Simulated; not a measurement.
**From PBE to G0W0: As2O3 (layers cut from the bulk crystal)**

Aim: the quasiparticle gap of As2O3 (layers cut from the bulk crystal), starting from PBE.

Calculated with an electronic-structure code; PBE, then G0W0 on it, plane waves, PAW.

## (1) The structure

The cell holds 10 atoms: 4 As and 6 O. Cell: a = 8.198 Å, b = 4.633 Å, c = 27.500 Å, α = 90.0°, β = 90.0°, γ = 90.0°. It derives from As2O3. Vacuum lies along c.

The structure was relaxed with PBE-D3(BJ). The runs that relaxed it are not among those shown. The Coulomb interaction is cut off across the vacuum.

## (2) The PBE band structure

Levels along a band path and on the mesh show where this functional puts the band edges.

This step: DFT, PBE, plane waves, PAW; PAW set soft_1.

input.yaml

```yaml
crystal:
  lattice:
    - [8.1980609223, 0.0, 0.0]
    - [0.0, 4.6331609726, 0.0]
    - [0.0, 0.0, 27.5]
  atoms:
    - { symbol: As, position: [0.9488585396, 0.2116718492, 0.4605879414] }
    - { symbol: O, position: [0.1648331366, 0.1516713981, 0.4609818847] }
    - { symbol: O, position: [0.876744529, 0.8542996462, 0.4772318831] }
    - { symbol: As, position: [0.5269211592, 0.6654450571, 0.4830646558] }
    - { symbol: O, position: [0.4713715781, 0.0441320493, 0.4865871534] }
    - { symbol: O, position: [0.3421022779, 0.5441320493, 0.5134128466] }
    - { symbol: As, position: [0.2865526968, 0.1654450571, 0.5169353442] }
    - { symbol: O, position: [0.936729327, 0.3542996462, 0.5227681169] }
    - { symbol: O, position: [0.6486407194, 0.6516713981, 0.5390181153] }
    - { symbol: As, position: [0.8646153164, 0.7116718492, 0.5394120586] }
  periodic: [true, true, false]
kpoints:
  mp_grid: { grid: [2, 4, 1] }
  band_path:
    path: [[0, 0, 0], [0.5, 0, 0], [0.5, 0.5, 0], [0, 0.5, 0], [0, 0, 0]]
    npoints: 10
hamiltonian:
  xc: pbe
  pseudopotentials: { kind: paw, paw: { folder: soft_1 } }
scf:
  occupations: { method: fermi_dirac, width: 0.02 }
  n_extra_bands: 7
output:
  eigenvalues: true
  write_density: true
  write_potential: true
  elf: true
  volumetric_format: npy
```

On the command line:

```
$ dft run input.yaml --threads 8 --pin off --max-ram 17510MiB --backend cpu --events-out ev --progress --plain --runs-dir out
```

Numbers of over 12 decimals in the logs are rounded to 6 here.

The program printed:

```text
scf.n_extra_bands = 7 over 48 filled bands (N_el = 96.0): the run solves 55 bands
Engine: dft, aarch64-unknown-linux-gnu
Pseudopotentials: kind: paw
Pseudopotential: As, paw, valence charge 15, recommended cutoff 420 eV (normal), soft_1/As.paw
Pseudopotential: O, paw, valence charge 6, recommended cutoff 420 eV (normal), soft_1/O.paw
Functional definition: PBE
  parameter kappa = 0.804
  parameter beta = 0.066725
  exchange = pbe_x(kappa = kappa, mu = beta*pi^2/3)
  correlation = pbe_c(beta = beta)
Crystal: 10 atoms, lattice volume = 1044.531 Å³
Basis set: ecut = 420 eV, 20439 PW (Γ)
Bands: 55, of which v1, the nominal top of the filled ones, is band 48 counted from 1 (47 counted from 0)
Symmetry: 2 space group operations
Space group: P21 (ITA 4), of the structure as read, at distance tolerance 1.0e-4 Å
k-points: 6 of 8 (time reversal used)
Non-local potential: As, projectors of the file, l = 0: 2, l = 1: 2, l = 2: 3, l = 3: 1
Non-local potential: O, projectors of the file, l = 0: 2, l = 1: 2, l = 2: 1
PAW form: soft (Blöchl's): semilocal exchange-correlation on the pseudo side does not see the compensation charge
PAW one-centre angular grid: As, 590 points (default); XC on 64 Gauss nodes
PAW one-centre angular grid: O, 110 points (default); XC on 64 Gauss nodes
Initial density: superposition of atomic densities (neutral atoms: chi_scale 0, normalization atom)
Initial wavefunctions: pseudopotential atomic-orbital guess
Functional: x = pbe(κ = 0.804, μ = 0.219515), c = pbe(β = 0.066725)
SCF iter   1: F=—  HF=-22835.693849 eV  |F-HF|=—  |Δ(HF+E_count)|=         —  Δρ=5.79e-2  dr2=3.52e1  ethr=3.10e-3  ⟨swp⟩=9.3  Hψ=1368  notcnv=0
preconditioner: auto → Resta (q_TF=auto, 1.833 Å⁻¹)  ε∞=1.5  [insulator: Δε(μ)=5.175 eV  Ē_g=10.329 eV  σ=0.020 eV  W_gap=1.00  n_scr=122 (ndim 8)  ℏωp=7.6 eV  f_vac=0.803  D(μ)=0.00/eV (n_scr^D=0)  ε∞_Penn≈1.5  vacuum switching on, ρ_ref=7.7e-3 e/Å³]
SCF iter   2: F=—  HF=-22828.518536 eV  |F-HF|=—  |Δ(HF+E_count)|=    7.18e0  Δρ=3.79e-2  dr2=9.20e0  ethr=3.10e-3  ⟨swp⟩=4.2  Hψ=770  notcnv=0  defer=8
SCF iter   3: F=—  HF=-22826.371230 eV  |F-HF|=—  |Δ(HF+E_count)|=    2.15e0  Δρ=9.14e-3  dr2=4.97e-1  ethr=3.10e-3  ⟨swp⟩=3.8  Hψ=647  notcnv=0  defer=8
SCF iter   4: F=—  HF=-22826.336189 eV  |F-HF|=—  |Δ(HF+E_count)|=   3.50e-2  Δρ=4.21e-3  dr2=1.84e-1  ethr=5.18e-4  ⟨swp⟩=4.0  Hψ=636  notcnv=0  defer=8
SCF iter   5: F=—  HF=-22826.302119 eV  |F-HF|=—  |Δ(HF+E_count)|=   3.41e-2  Δρ=1.49e-3  dr2=2.15e-2  ethr=1.92e-4  ⟨swp⟩=3.0  Hψ=560  notcnv=0  defer=8
SCF iter   6: F=—  HF=-22826.297655 eV  |F-HF|=—  |Δ(HF+E_count)|=   4.46e-3  Δρ=3.44e-4  dr2=6.99e-4  ethr=2.24e-5  ⟨swp⟩=2.7  Hψ=525  notcnv=0  defer=8
SCF iter   7: F=—  HF=-22826.298001 eV  |F-HF|=—  |Δ(HF+E_count)|=   3.46e-4  Δρ=2.91e-4  dr2=7.78e-4  ethr=7.28e-7  ⟨swp⟩=3.0  Hψ=641  notcnv=0  defer=8
SCF iter   8: F=—  HF=-22826.297873 eV  |F-HF|=—  |Δ(HF+E_count)|=   1.28e-4  Δρ=5.25e-5  dr2=2.88e-5  ethr=7.28e-7  ⟨swp⟩=2.0  Hψ=461  notcnv=0  defer=8
SCF iter   9: F=—  HF=-22826.297984 eV  |F-HF|=—  |Δ(HF+E_count)|=   1.11e-4  Δρ=1.52e-5  dr2=1.81e-6  ethr=3.00e-8  ⟨swp⟩=2.7  Hψ=532  notcnv=0  defer=8
SCF iter  10: F=-22826.297984 eV  HF=-22826.297984 eV  |F-HF|=2.59e-8  |Δ(HF+E_count)|=   3.74e-7  Δρ=2.41e-6  dr2=5.23e-8  ethr=1.04e-10  ⟨swp⟩=15.0  Hψ=1683  notcnv=0
SCF 1 converged in 10 iterations: F = -22826.297984 eV  dr2 = 5.23e-8
  greatest PAW one-centre occupation: 1.000 electrons in one spin orbital (limit 2), on the As atom at site 9 (counted from 0), in its partial waves of l = 2
NSCF: frozen V_eff on 41 k-points
WARN: The output density's exchange-correlation potential varies sharply where the density is thin. Do not read a vacuum level from v_tot or v_xc, or from such a field of the output density. On a cell that repeats whose density bears no net charge and no dipole along the vacuum's axis use v_es (v_loc + v_h of the components); under efield.dipole_correction with no amplitude use v_es + v_field, which holds any externa [...]
SCF converged after 10 iterations
Free energy (F): -22826.297984 eV
Harris-Foulkes:  -22826.297984 eV  (|F-HF|=2.59e-8)
Internal energy: -22826.297984 eV  (E = F + TS)
E sigma→0 (E₀):  -22826.297984 eV
Fermi energy:    -4.205467 eV
--- Per-component energies (eV) ---
  E_band       = -2406.719345
  E_kinetic    = 1391.647254
  E_local      = -140120.350445  (includes V_loc(G=0)·N_el)
  E_nonlocal   = -1250.023846
  E_hartree    = 69561.319580
  E_xc         = -705.292028
  E_vxc        = -834.951715  (∫ρ·V_xc dr)
  E_paw        = -9033.891799  (= ΣΔE_a)
  E_vpaw       = -715.718127  (= ΣTr[D̂ρ^β])
  E_aug_tail   = 0.004536  (compensation charges beyond the density's cutoff)
  E_ewald      = 57330.288763
  E_smearing   = -0.000000  (= −TS)
  E_closure    = -0.000000  (closes the sum)
  Σ components = -22826.297984   (vs F -22826.297984, Δ=0.00e0)
--- Band table (eV; the first three rows and the last of 6) ---
  k-point 0: bands = [... 44 lower, -7.4166, -7.0291, -6.8967, -6.1892, -2.1111, -1.8089 (-1.8089°), -1.6236 (-1.6236°), -1.1084 (-1.1084°), ... 3 higher]
  k-point 1: bands = [... 44 lower, -7.3643, -7.2366, -6.9513, -6.4594, -1.8741, -1.8707, -1.5879, -1.2889 (-1.2889°), ... 3 higher]
  k-point 2: bands = [... 44 lower, -7.4927, -7.4927, -6.7849, -6.7849, -1.7918, -1.7918, -1.5530, -1.5530, ... 3 higher]
  k-point 5: bands = [... 44 lower, -7.3173, -7.3173, -6.7871, -6.7871, -1.9957, -1.9957, -1.6361, -1.6361, ... 3 higher]
  ° read free of the cell's end (the report's vacuum.weakly_bound_levels)
```

It took 25 s on 8 threads of Arm Neoverse V1, shared host; peak memory 3.4 GiB; 3.3 min of CPU time.

Numbers from this step:

* filled bands: 48
* gap: 3.971 eV
* valence top at: Γ
* conduction bottom at: X
* least direct gap: 4.027 eV
* cell height: 27.5 Å
* thickness between outer atoms: 2.168 Å
* ionisation potential (top face): 6.189 eV
* electron affinity (top face): 2.218 eV

Over mesh and path the gap is 3.971 eV, from k = Γ to k = (0.500, 0.000, 0.000). The least direct gap found is 4.027 eV, at k = (0.500, 0.000, 0.000). The program's warnings for this run: xc potential rough in thin density.

The electronic bands at the labelled points (eV, zero at the top of the highest nominally filled band):

```
  point  band 45  band 46  band 47  band 48  band 49  band 50  band 51  band 52
      Γ    -1.23    -0.84    -0.71     0.00     4.08     4.38     4.57     5.08
halfway    -1.21    -1.02    -0.58    -0.03     4.02     4.14     4.80     4.98
      X    -1.30    -1.14    -0.50    -0.06     3.97     4.00     4.90     4.92
halfway    -1.13    -1.06    -0.68    -0.32     4.13     4.19     4.35     4.89
      S    -1.13    -1.13    -0.60    -0.60     4.19     4.19     4.55     4.55
halfway    -1.21    -1.21    -0.59    -0.59     4.30     4.30     4.58     4.58
      Y    -1.30    -1.30    -0.60    -0.60     4.40     4.40     4.64     4.64
halfway    -1.18    -1.05    -0.76    -0.27     4.32     4.32     4.60     4.90
      Γ    -1.23    -0.84    -0.71     0.00     4.08     4.38     4.57     5.08
```

Electrostatic potential energy in the ca plane at fractional y = 0.152, with atoms of O and As within 0.2 Å of it. With pseudopotentials it is smooth inside the atoms' cores, unlike the true potential.

Ten even steps from '0' (-23 eV) to '9' (1 eV), each cell a mean:
```
99999999999999999985069704789999999999999999
99999999999999999986149504789999999999999999
99999999999999999987301026899999999999999999
99999999999999999998743468999999999999999999
99999999999999999999887789999999999999999999
99999999999999999999999999999999999999999999
99999999999999999999999999999999999999999999
99999999999999999999999999999999999999999999
99999999999999999999999999999999999999999999
99999999999999999999999988999999999999999999
99999999999999999999999413899999999999999999
99999999999999999999998200688999999999999999
99999999999999999999999512456899999999999999
99999999999999999999999740002689999999999999
99999999999999999999999612871389999999999999
99999999999999999999998605993379999999999999
99999999999999999999951212761489999999999999
99999999999999999999700011113789999999999999
99999999999999999999600026557899999999999999
99999999999999999999710167888999999999999999
99999999999999999998620257899999999999999999
99999999999999999986203115899999999999999999
```
Columns run along c (16.0 Å, from fractional 0.17 to 0.75 of the cell; values clipped at the 3rd and 97th percentile), rows up along a (8.2 Å). Atoms in or near the plane, at fractional coordinates: O at (0.46, 0.16), As at (0.52, 0.29).

ELF in the ca plane at fractional y = 0.152, with atoms of O and As within 0.2 Å of it. It is the smooth field of the valence electrons, not physical close to the nuclei.

Values, 12 rows by 16 columns, each cell a mean:
```
0.00 0.00 0.00 0.00 0.01 0.23 0.78 0.66 0.21 0.35 0.42 0.03 0.00 0.00 0.00 0.00
0.00 0.00 0.00 0.00 0.01 0.29 0.82 0.79 0.39 0.22 0.25 0.02 0.00 0.00 0.00 0.00
0.00 0.00 0.00 0.00 0.00 0.10 0.42 0.47 0.19 0.05 0.04 0.01 0.00 0.00 0.00 0.00
0.00 0.00 0.00 0.00 0.00 0.00 0.02 0.03 0.02 0.01 0.00 0.00 0.00 0.00 0.00 0.00
0.00 0.00 0.00 0.00 0.00 0.00 0.00 0.03 0.28 0.26 0.01 0.00 0.00 0.00 0.00 0.00
0.00 0.00 0.00 0.00 0.00 0.00 0.00 0.21 0.77 0.70 0.09 0.00 0.00 0.00 0.00 0.00
0.00 0.00 0.00 0.00 0.00 0.00 0.01 0.25 0.77 0.62 0.20 0.09 0.01 0.00 0.00 0.00
0.00 0.00 0.00 0.00 0.00 0.00 0.01 0.04 0.32 0.39 0.66 0.63 0.11 0.00 0.00 0.00
0.00 0.00 0.00 0.00 0.00 0.00 0.10 0.42 0.42 0.21 0.74 0.88 0.26 0.00 0.00 0.00
0.00 0.00 0.00 0.00 0.00 0.01 0.18 0.77 0.67 0.50 0.86 0.74 0.12 0.00 0.00 0.00
0.00 0.00 0.00 0.00 0.00 0.00 0.06 0.55 0.67 0.24 0.29 0.11 0.00 0.00 0.00 0.00
0.00 0.00 0.00 0.00 0.00 0.03 0.23 0.41 0.42 0.17 0.17 0.01 0.00 0.00 0.00 0.00
```
Columns run along c (16.0 Å, from fractional 0.17 to 0.75 of the cell), rows up along a (8.2 Å). Atoms in or near the plane, at fractional coordinates: O at (0.46, 0.16), As at (0.52, 0.29).

## (3) G0W0 on the 2×4×1 mesh

G0W0 replaces the xc potential by a self-energy built once from the orbitals of the start. Levels are corrected in the window of bands that the input names, at points of the mesh.

This step: G0W0 on PBE, plane waves, PAW; PAW set soft_1.

Changes to input.yaml since step 2:

```diff
@@ -19,5 +19,2 @@
   mp_grid: { grid: [2, 4, 1] }
-  band_path:
-    path: [[0, 0, 0], [0.5, 0, 0], [0.5, 0.5, 0], [0, 0.5, 0], [0, 0, 0]]
-    npoints: 10
 hamiltonian:
@@ -26,9 +23,9 @@
 scf:
-  occupations: { method: fermi_dirac, width: 0.02 }
-  n_extra_bands: 7
-output:
-  eigenvalues: true
-  write_density: true
-  write_potential: true
-  elf: true
-  volumetric_format: npy
+  occupations: { method: fixed }
+  convergence: { dr2_threshold: 1.0e-10 }
+gw:
+  n_empty_bands: 838
+  ecut_chi: 50.0
+  qp_bands: [v3, c3]
+  qp_kpoints: band_edges
+  screening: { model: contour_deformation }
```

The program printed:

```text
[...]
Crystal: 10 atoms, lattice volume = 1044.531 Å³
Basis set: ecut = 420 eV, 20439 PW (Γ)
Bands: 58, of which v1, the nominal top of the filled ones, is band 48 counted from 1 (47 counted from 0)
Symmetry: 2 space group operations
[...]
k-points: 6 of 8 (time reversal used)
[...]
SCF iter   1: F=—  HF=-22835.692923 eV  |F-HF|=—  |Δ(HF+E_count)|=         —  Δρ=5.79e-2  dr2=3.52e1  ethr=3.10e-3  ⟨swp⟩=6.0  Hψ=1233  notcnv=0  defer=39
[...]
SCF iter  13: F=-22826.297984 eV  HF=-22826.297984 eV  |F-HF|=2.44e-10  |Δ(HF+E_count)|=  6.91e-11  Δρ=5.81e-8  dr2=3.80e-11  ethr=1.00e-12  ⟨swp⟩=16.5  Hψ=1965  notcnv=0
SCF 1 converged in 13 iterations: F = -22826.297984 eV  dr2 = 3.80e-11
[...]
NSCF: frozen V_eff on 6 k-points
G₀W₀ screening: q 1/6
[... further progress lines ...]
SCF converged after 13 iterations
Free energy (F): -22826.297984 eV
[...]
Internal energy: -22826.297984 eV  (E = F + TS)
E sigma→0 (E₀):  -22826.297984 eV
Fermi energy:    -6.189344 eV
[...]
--- Band table (eV; the first three rows and the last of 6) ---
  k-point 0: bands = [... 44 lower, -7.4168, -7.0293, -6.8969, -6.1893, -2.1112, -1.8090 (-1.8090°), -1.6238 (-1.6238°), -1.1085 (-1.1084°), ... 6 higher]
  k-point 1: bands = [... 44 lower, -7.3645, -7.2368, -6.9515, -6.4595, -1.8742, -1.8708, -1.5880, -1.2890 (-1.2890°), ... 6 higher]
  k-point 2: bands = [... 44 lower, -7.4929, -7.4929, -6.7851, -6.7851, -1.7919, -1.7919, -1.5531, -1.5531, ... 6 higher]
  k-point 5: bands = [... 44 lower, -7.3175, -7.3175, -6.7872, -6.7872, -1.9958, -1.9958, -1.6362, -1.6362, ... 6 higher]
  ° read free of the cell's end (the report's vacuum.weakly_bound_levels)
--- G₀W₀: contour deformation, 5 samples at zero and on the imaginary axis and 1 off it, 8 q-points, 838 empty bands' worth ---
  eigenvalues of the whole cell's RPA ε∞ on this k-mesh (on a slab, of 1 + 4πα/V) = 1.1098, 1.4420, 1.4437; static W/v taken at q = 0 is 0.793442
  gw.qp_kpoints: band_edges: 6 of 6 stored k-points solved, in 1 pass; an edge of the gap read off the rows below is read off those points alone
    ik  band        ε_KS         Σx   Σc(E_QP)       V_xc       Z   E_QP_lin       E_QP  E_QP is
     0    46     -7.0293   -24.6012     3.9285   -19.5632  0.7656    -8.1612    -8.1388  root
     0    47     -6.8969   -22.1519     2.7628   -18.3186  0.7844    -7.9853    -7.9673  root
     0    48     -6.1893   -22.4462     2.6892   -18.7552  0.7870    -7.2054    -7.1910  root
     0    49     -2.1112    -8.5917    -2.6926   -12.9038  0.8272    -0.4540    -0.4917  root
     0    50     -1.8090    -8.9697    -2.9126   -13.5243  0.8243    -0.1271    -0.1670  root
     0    51     -1.6238    -9.4903    -3.1678   -14.3980  0.8158     0.1637     0.1161  root
     1    46     -7.2368   -22.5831     3.1503   -18.2982  0.7767    -8.3938    -8.3713  root
     1    47     -6.9515   -23.1797     3.2799   -18.8079  0.7759    -8.0636    -8.0433  root
     1    48     -6.4595   -22.3541     2.7573   -18.5567  0.7847    -7.5161    -7.4996  root
     1    49     -1.8742    -8.7467    -2.6732   -13.0327  0.8248    -0.2227    -0.2615  root
     1    50     -1.8708    -9.6831    -2.9311   -14.2862  0.8212    -0.1585    -0.1988  root
     1    51     -1.5880    -8.9584    -3.0462   -13.6707  0.8210     0.1210     0.0780  root
     2    46     -7.4929   -25.2092     4.3349   -19.7232  0.7574    -8.6703    -8.6439  root
     2    47     -6.7851   -22.6387     3.0070   -18.5477  0.7798    -7.8883    -7.8690  root
     2    48     -6.7851   -22.6387     3.0070   -18.5477  0.7798    -7.8883    -7.8690  root
     2    49     -1.7919    -9.7051    -2.8306   -14.1784  0.8195    -0.1094    -0.1492  root
     2    50     -1.7919    -9.7051    -2.8306   -14.1784  0.8195    -0.1094    -0.1492  root
     2    51     -1.5531    -9.1090    -2.7820   -13.5021  0.8191     0.0983     0.0581  root
     3    46     -7.3316   -26.1795     4.7210   -20.3152  0.7518    -8.5015    -8.4749  root
     3    47     -6.6888   -21.6316     2.5232   -18.0429  0.7888    -7.7713    -7.7543  root
     3    48     -6.2456   -22.5618     2.7149   -18.8466  0.7859    -7.2605    -7.2459  root
     3    49     -2.2184    -8.8025    -2.7787   -13.2303  0.8251    -0.5306    -0.5694  root
     3    50     -2.1909    -8.7236    -2.9201   -13.2335  0.8266    -0.5661    -0.6011  root
     3    51     -1.2852    -9.5670    -2.9674   -14.2392  0.8131     0.4669     0.4195  root
     4    46     -7.2533   -25.4541     4.3296   -20.0025  0.7589    -8.3995    -8.3753  root
     4    47     -6.8666   -21.9337     2.7794   -18.0493  0.7838    -7.9912    -7.9715  root
     4    48     -6.5111   -22.5029     2.8277   -18.6299  0.7832    -7.5733    -7.5564  root
     4    49     -2.0561    -8.7495    -2.8706   -13.1798  0.8257    -0.4623    -0.4964  root
     4    50     -1.9988    -9.0228    -2.7937   -13.4264  0.8216    -0.3513    -0.3889  root
     4    51     -1.8373    -8.9886    -2.9604   -13.5917  0.8241    -0.1551    -0.1946  root
     5    46     -7.3175   -24.9350     4.1454   -19.6518  0.7606    -8.4801    -8.4552  root
     5    47     -6.7872   -22.8187     3.0999   -18.6278  0.7790    -7.8978    -7.8781  root
     5    48     -6.7872   -22.8187     3.0999   -18.6278  0.7790    -7.8978    -7.8781  root
     5    49     -1.9958    -9.1613    -2.8609   -13.5896  0.8236    -0.3940    -0.4283  root
     5    50     -1.9958    -9.1613    -2.8609   -13.5896  0.8236    -0.3940    -0.4283  root
     5    51     -1.6362    -9.4644    -2.7940   -13.9080  0.8192     0.0555     0.0135  root
```

It took 13 min on 8 threads; peak memory 11 GiB; 1.5 h of CPU time.

Numbers from this step:

- bands summed: 886
- plane waves in the screening matrix: 867
- q-points in the mesh: 8
- G0W0 gap over the corrected points: 6.590 eV
- k of the valence top: 0, 0, 0
- k of the conduction bottom: -0.5, 0, 0
- starting gap on the mesh: 3.971 eV
- Z at the valence top: 0.7870
- Z at the conduction bottom: 0.8266
- least direct G0W0 gap over the corrected points: 6.645 eV

Over all 6 irreducible mesh points the G0W0 gap is 6.590 eV, from k = Γ to k = (-0.500, 0.000, 0.000). The PBE gap of this run on the mesh is 3.971 eV. Other states bound it: the two that bound the G0W0 gap lie 3.998 eV apart in PBE, so state for state the correction is 6.590 − 3.998 = +2.592 eV, while gap against gap it is 6.590 − 3.971 = +2.619 eV.

Labels follow the order of the start: v1 is the top filled band, c1 the lowest empty one; levels that stay degenerate share a row, the window can cut a multiplet, doubted levels are not marked in this list, bands outside the window were not corrected, and the list may be a part of the corrected levels. Levels before and after the correction, in eV, zero at the valence-band top of each column:

```
           conduction bottom  valence top
Kohn-Sham               3.97         0.00
     G0W0               6.59         0.00
```

```
                   level  occupation  energy (eV)
Kohn-Sham           Γ v3           2       -0.840
Kohn-Sham           Γ v2           2       -0.708
Kohn-Sham           Γ v1           2        0.000
Kohn-Sham           Γ c1           0        4.078
Kohn-Sham           Γ c2           0        4.380
Kohn-Sham           Γ c3           0        4.566
Kohn-Sham  (-0.5 0 0) v3           2       -1.142
Kohn-Sham  (-0.5 0 0) v2           2       -0.499
Kohn-Sham  (-0.5 0 0) v1           2       -0.056
Kohn-Sham  (-0.5 0 0) c1           0        3.971
Kohn-Sham  (-0.5 0 0) c2           0        3.998
Kohn-Sham  (-0.5 0 0) c3           0        4.904
     G0W0           Γ v3           2       -0.948
     G0W0           Γ v2           2       -0.776
     G0W0           Γ v1           2        0.000
     G0W0           Γ c1           0        6.699
     G0W0           Γ c2           0        7.024
     G0W0           Γ c3           0        7.307
     G0W0  (-0.5 0 0) v3           2       -1.284
     G0W0  (-0.5 0 0) v2           2       -0.563
     G0W0  (-0.5 0 0) v1           2       -0.055
     G0W0  (-0.5 0 0) c1           0        6.622
     G0W0  (-0.5 0 0) c2           0        6.590
     G0W0  (-0.5 0 0) c3           0        7.611
```

The parts of the quasiparticle energy for the two states that bound the G0W0 gap, in eV on the run's own scale (QP = start + Σx + Σc − Vxc, with Σc at the quasiparticle energy):

```
             edge                       k  band   start       Σx      Σc      Vxc      Z      QP
      valence top                       Γ    48  −6.189  −22.446   2.689  −18.755  0.787  −7.191
conduction bottom  (-0.500, 0.000, 0.000)    50  −2.191   −8.724  −2.920  −13.233  0.827  −0.601
```

(Part 1 of 2 ends here.)

[Paths, hosts, dates, memory and timing lines, banners, echoed tables and standing remarks are left out of the program output.]

[Logs are printed without paths, hosts, clocks, repeated set-up lines and the standing remarks that a program may print on its own settings, such as how far it seeks lower states.]

[Runs of the session that timed out or met a known fault of the program may be left out.]

[Cells called generated may have been cut or substituted from an entry of the Crystallography Open Database or the Materials Project.]

[Hosts, paths, dates, database ids (printed as entryN), source tags and the programs' standing remarks are cut or masked in the printed files.]
